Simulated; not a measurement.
# Which way do the moments of LaCo2P2 point?

Spin–orbit coupling ties the moments of LaCo2P2 to the lattice. Along which direction, and how strongly?

Calculated with an electronic-structure code; LDA; plane-wave spin-polarised DFT, collinear, default PAW files, self-consistent single point.

This is a report of a sequence of runs, with most program output left out.

In doubt: warnings of the run leave room for a lower electronic state (in some of the runs), so energies may not be the lowest and differences between runs may mislead.

**1. Starting point**

It takes space group I4/mmm (No. 139, tetragonal). The conventional cell has a = 3.800 Å, b = 3.800 Å, c = 11.014 Å, α = 90.00°, β = 90.00°, γ = 90.00°. Nearest to La lie 8 P at 3.15 Å and 8 Co at 3.35 Å. Nearest to Co lie 4 P at 2.20 Å and 4 Co at 2.69 Å and 4 La at 3.35 Å. Nearest to P lie 4 Co at 2.20 Å and 4 La at 3.15 Å. Farther neighbours are not listed.

**2. The magnetic state**

The anisotropy is taken about the ferromagnetic state from the start «ferro ++», the lowest with moments of 4 typed orders that finished; other orders were not tried. Wavevectors q are in fractions of the reciprocal vectors of the smallest cell of the crystal, not of the conventional one.

input.yaml reads:

```yaml
crystal:
  lattice:
    - [-1.9001893235, 1.9001893235, 5.5070500327]
    - [1.9001893235, -1.9001893235, 5.5070500327]
    - [1.9001893235, 1.9001893235, -5.5070500327]
  atoms:
    - { symbol: La, position: [0.0, 0.0, 0.0] }
    - { symbol: Co, position: [0.75, 0.25, 0.5], spin: 2.0 }
    - { symbol: Co, position: [0.25, 0.75, 0.5], spin: 2.0 }
    - { symbol: P, position: [0.35034909, 0.35034909, 0.0] }
    - { symbol: P, position: [0.64965091, 0.64965091, 0.0] }
magnetization:
  spin_polarized: true
kpoints:
  mp_grid: { grid: [14, 14, 14] }
hamiltonian:
  xc: lda
scf:
  occupations: { method: fermi_dirac, width: 0.1 }
  lower_state_search: "off"
checkpoint:
  write: ground.run
  compress: false
  write_wavefunctions: false
  write_every: 100000
```

Command:

```
$ dft run input.yaml --threads 4 --pin off --max-ram 8192MiB --backend cpu --events-out ev --progress --plain --runs-dir out
```

The job ended after 39 s (4 threads of Arm Neoverse V1, shared host; peak memory 1.1 GiB).

Site moment by atom:

| atom | site moment (μB) |
| --- | --- |
| La1 | 0.010 |
| Co2 | 0.341 |
| Co3 | 0.341 |
| P4 | 0.005 |
| P5 | 0.005 |

**3. Anisotropy on a 16×16×16 mesh**

Without spin–orbit coupling the computed energy does not depend on the moments' direction. This run adds it in second variation and turns the moments along several directions.

input.yaml, the sections that differ from step 2:

```yaml
crystal:
  lattice:
    - [-1.9001893235, 1.9001893235, 5.5070500327]
    - [1.9001893235, -1.9001893235, 5.5070500327]
    - [1.9001893235, 1.9001893235, -5.5070500327]
  atoms:
    - { symbol: La, position: [0.0, 0.0, 0.0] }
    - { symbol: Co, position: [0.75, 0.25, 0.5], spin: 0.3 }
    - { symbol: Co, position: [0.25, 0.75, 0.5], spin: 0.3 }
    - { symbol: P, position: [0.35034909, 0.35034909, 0.0] }
    - { symbol: P, position: [0.64965091, 0.64965091, 0.0] }
output:
  eigenstates:
    nscf_kmesh: { grid: [16, 16, 16] }
    top_band: c56
    magnetocrystalline_anisotropy: {}
checkpoint:
  read: ground.run
# magnetization, kpoints, hamiltonian, scf: as in step 2
```

It took 97 s on 4 threads; peak memory 2.3 GiB; 6.3 min of CPU time.

Read from the output:

```
free energy               : -17659.1647 eV
magnetization             : 0.7273 μB
symmetry operations       : 16
final state               : ferromagnetic
kernel scale              : 1.017
Goldstone residual        : 0.02165
uniaxial constants K1, K2 : -0.04846, 1.57e-5 meV
K1, K2 by tetrahedra      : -0.06721, 0.001781 meV
```

Force theorem, second variation; meV a cell from the first direction. Anisotropy, by row:

| x | y | z | energy (meV) | energy tetrahedra (meV) | beyond first order (meV) | spread (meV) | spread tetrahedra (meV) | on atom La1 (meV) | on atom Co2 (meV) | on atom Co3 (meV) | on atom P4 (meV) | on atom P5 (meV) |
| --- | --- | --- | --- | --- | --- | --- | --- | --- | --- | --- | --- | --- |
| 0 | 0 | 1 | 0 | 0 | 1.26e-5 | 0 | 0 | 0 | 0 | 0 | 0 | 0 |
| -0.7071 | 0.7071 | 0 | -0.04844 | -0.06625 | 6.61e-6 | 0.01637 | 0.1416 | -0.02349 | -0.01327 | -0.01327 | 0.002151 | 0.002151 |
| -1 | 0 | 0 | -0.04844 | -0.0646 | 6.32e-6 | 0.01963 | 0.1496 | -0.02349 | -0.01326 | -0.01326 | 0.002151 | 0.002151 |
| -0.5 | 0.5 | 0.7071 | -0.02423 | -0.03336 | 1.48e-5 | 0.008215 | 0.07754 | -0.01175 | -0.006634 | -0.006634 | 0.001076 | 0.001076 |

Energies count from the first direction. The columns «spread» are the scatter between sub-meshes. A cell here is the cell of the run, with 5 atoms. «Beyond first order» is the run's estimate of what its approximation leaves out. The last columns give the parts found on single atoms, which need not add up to the whole.

The directions spread over 0.0484 meV a cell, the easiest of those tried, (-0.71, 0.71, 0.00), lying 90° from the conventional c axis. The largest of the run's measures of uncertainty (scatter between sub-meshes where computed, gap between the sums, terms beyond first order) is 0.150 meV.

**4. Anisotropy on a 22×22×22 mesh**

Differences of this size are sensitive to the sampling, so the pass is repeated on another mesh.

input.yaml: that of step 3 with these lines changed.

```diff
@@ -22,3 +22,3 @@
   eigenstates:
-    nscf_kmesh: { grid: [16, 16, 16] }
+    nscf_kmesh: { grid: [22, 22, 22] }
     top_band: c56
```

Elapsed: 3.4 min, on 4 threads; peak memory 4.9 GiB; 13 min of CPU time.

Numbers from this step:

```
free energy               : -17659.1647 eV
magnetization             : 0.7273 μB
symmetry operations       : 16
final state               : ferromagnetic
kernel scale              : 1.017
Goldstone residual        : 0.02171
uniaxial constants K1, K2 : -0.04824, 1.50e-5 meV
K1, K2 by tetrahedra      : -0.05767, 6.59e-4 meV
```

Force theorem, second variation; meV a cell from the first direction. Anisotropy, by row:

| x | y | z | energy (meV) | energy tetrahedra (meV) | beyond first order (meV) | spread (meV) | spread tetrahedra (meV) | on atom La1 (meV) | on atom Co2 (meV) | on atom Co3 (meV) | on atom P4 (meV) | on atom P5 (meV) |
| --- | --- | --- | --- | --- | --- | --- | --- | --- | --- | --- | --- | --- |
| 0 | 0 | 1 | 0 | 0 | 1.25e-5 | 0 | 0 | 0 | 0 | 0 | 0 | 0 |
| -0.7071 | 0.7071 | 0 | -0.04822 | -0.05731 | 6.62e-6 | 0.003672 | 0.06841 | -0.02355 | -0.01315 | -0.01315 | 0.002165 | 0.002165 |
| -1 | 0 | 0 | -0.04822 | -0.0567 | 6.32e-6 | 0.0044 | 0.06691 | -0.02355 | -0.01314 | -0.01314 | 0.002164 | 0.002164 |
| -0.5 | 0.5 | 0.7071 | -0.02412 | -0.02874 | 1.48e-5 | 0.001834 | 0.03237 | -0.01178 | -0.006575 | -0.006575 | 0.001082 | 0.001082 |

The directions spread over 0.0482 meV a cell, the easiest of those tried, (-0.71, 0.71, 0.00), lying 90° from the conventional c axis. The largest of the run's measures of uncertainty (scatter between sub-meshes where computed, gap between the sums, terms beyond first order) is 0.0684 meV.

**5. The meshes together**

| mesh | range of energies (meV a cell) | easiest, from c (°) | time |
| --- | --- | --- | --- |
| 16×16×16 | 0.0484 | 90 | 97 s |
| 22×22×22 | 0.0482 | 90 | 3.4 min |

**6. Outcome**

| Property | Result |
| --- | --- |
| easiest direction tried | (-0.71, 0.71, 0.00) or (-1.00, 0.00, 0.00) |
| angle of the lowest from c | 90° |
| spread of the directions' energies | 0.0482 meV a cell |

In words: On the finest mesh the easiest of the directions tried lies 90° from the c axis, and turning to the hardest one tried costs 0.0482 meV a cell of 5 atoms; the run's largest measure of uncertainty is 0.0684 meV. Between the last two meshes the direction of the smeared sum stays and the size goes from 0.0484 to 0.0482 meV.

What this leaves open: The anisotropy comes from the force theorem. The anisotropy from dipole–dipole forces, which matters for large moments, is not included. The cell is a computed entry of a database, at its computed volume; whether it is the phase that this substance takes at low temperature was not checked, so the results belong to this structure alone. The program's own search for lower states was off in the run that this rests on.

[Logs and program files are shortened in this print: banners, set-up blocks, solver, clock and traceback lines can be left out without a mark of their own.]

[Logs are printed without paths, hosts, clocks, repeated set-up lines and the standing remarks that a program may print on its own settings, such as how far it seeks lower states.]

[Hosts, paths, dates, database ids (printed as entryN), source tags and the programs' standing remarks are cut or masked in the printed files.]

[Where a cell is said to come from a database of computed structures, the database is the Materials Project.]
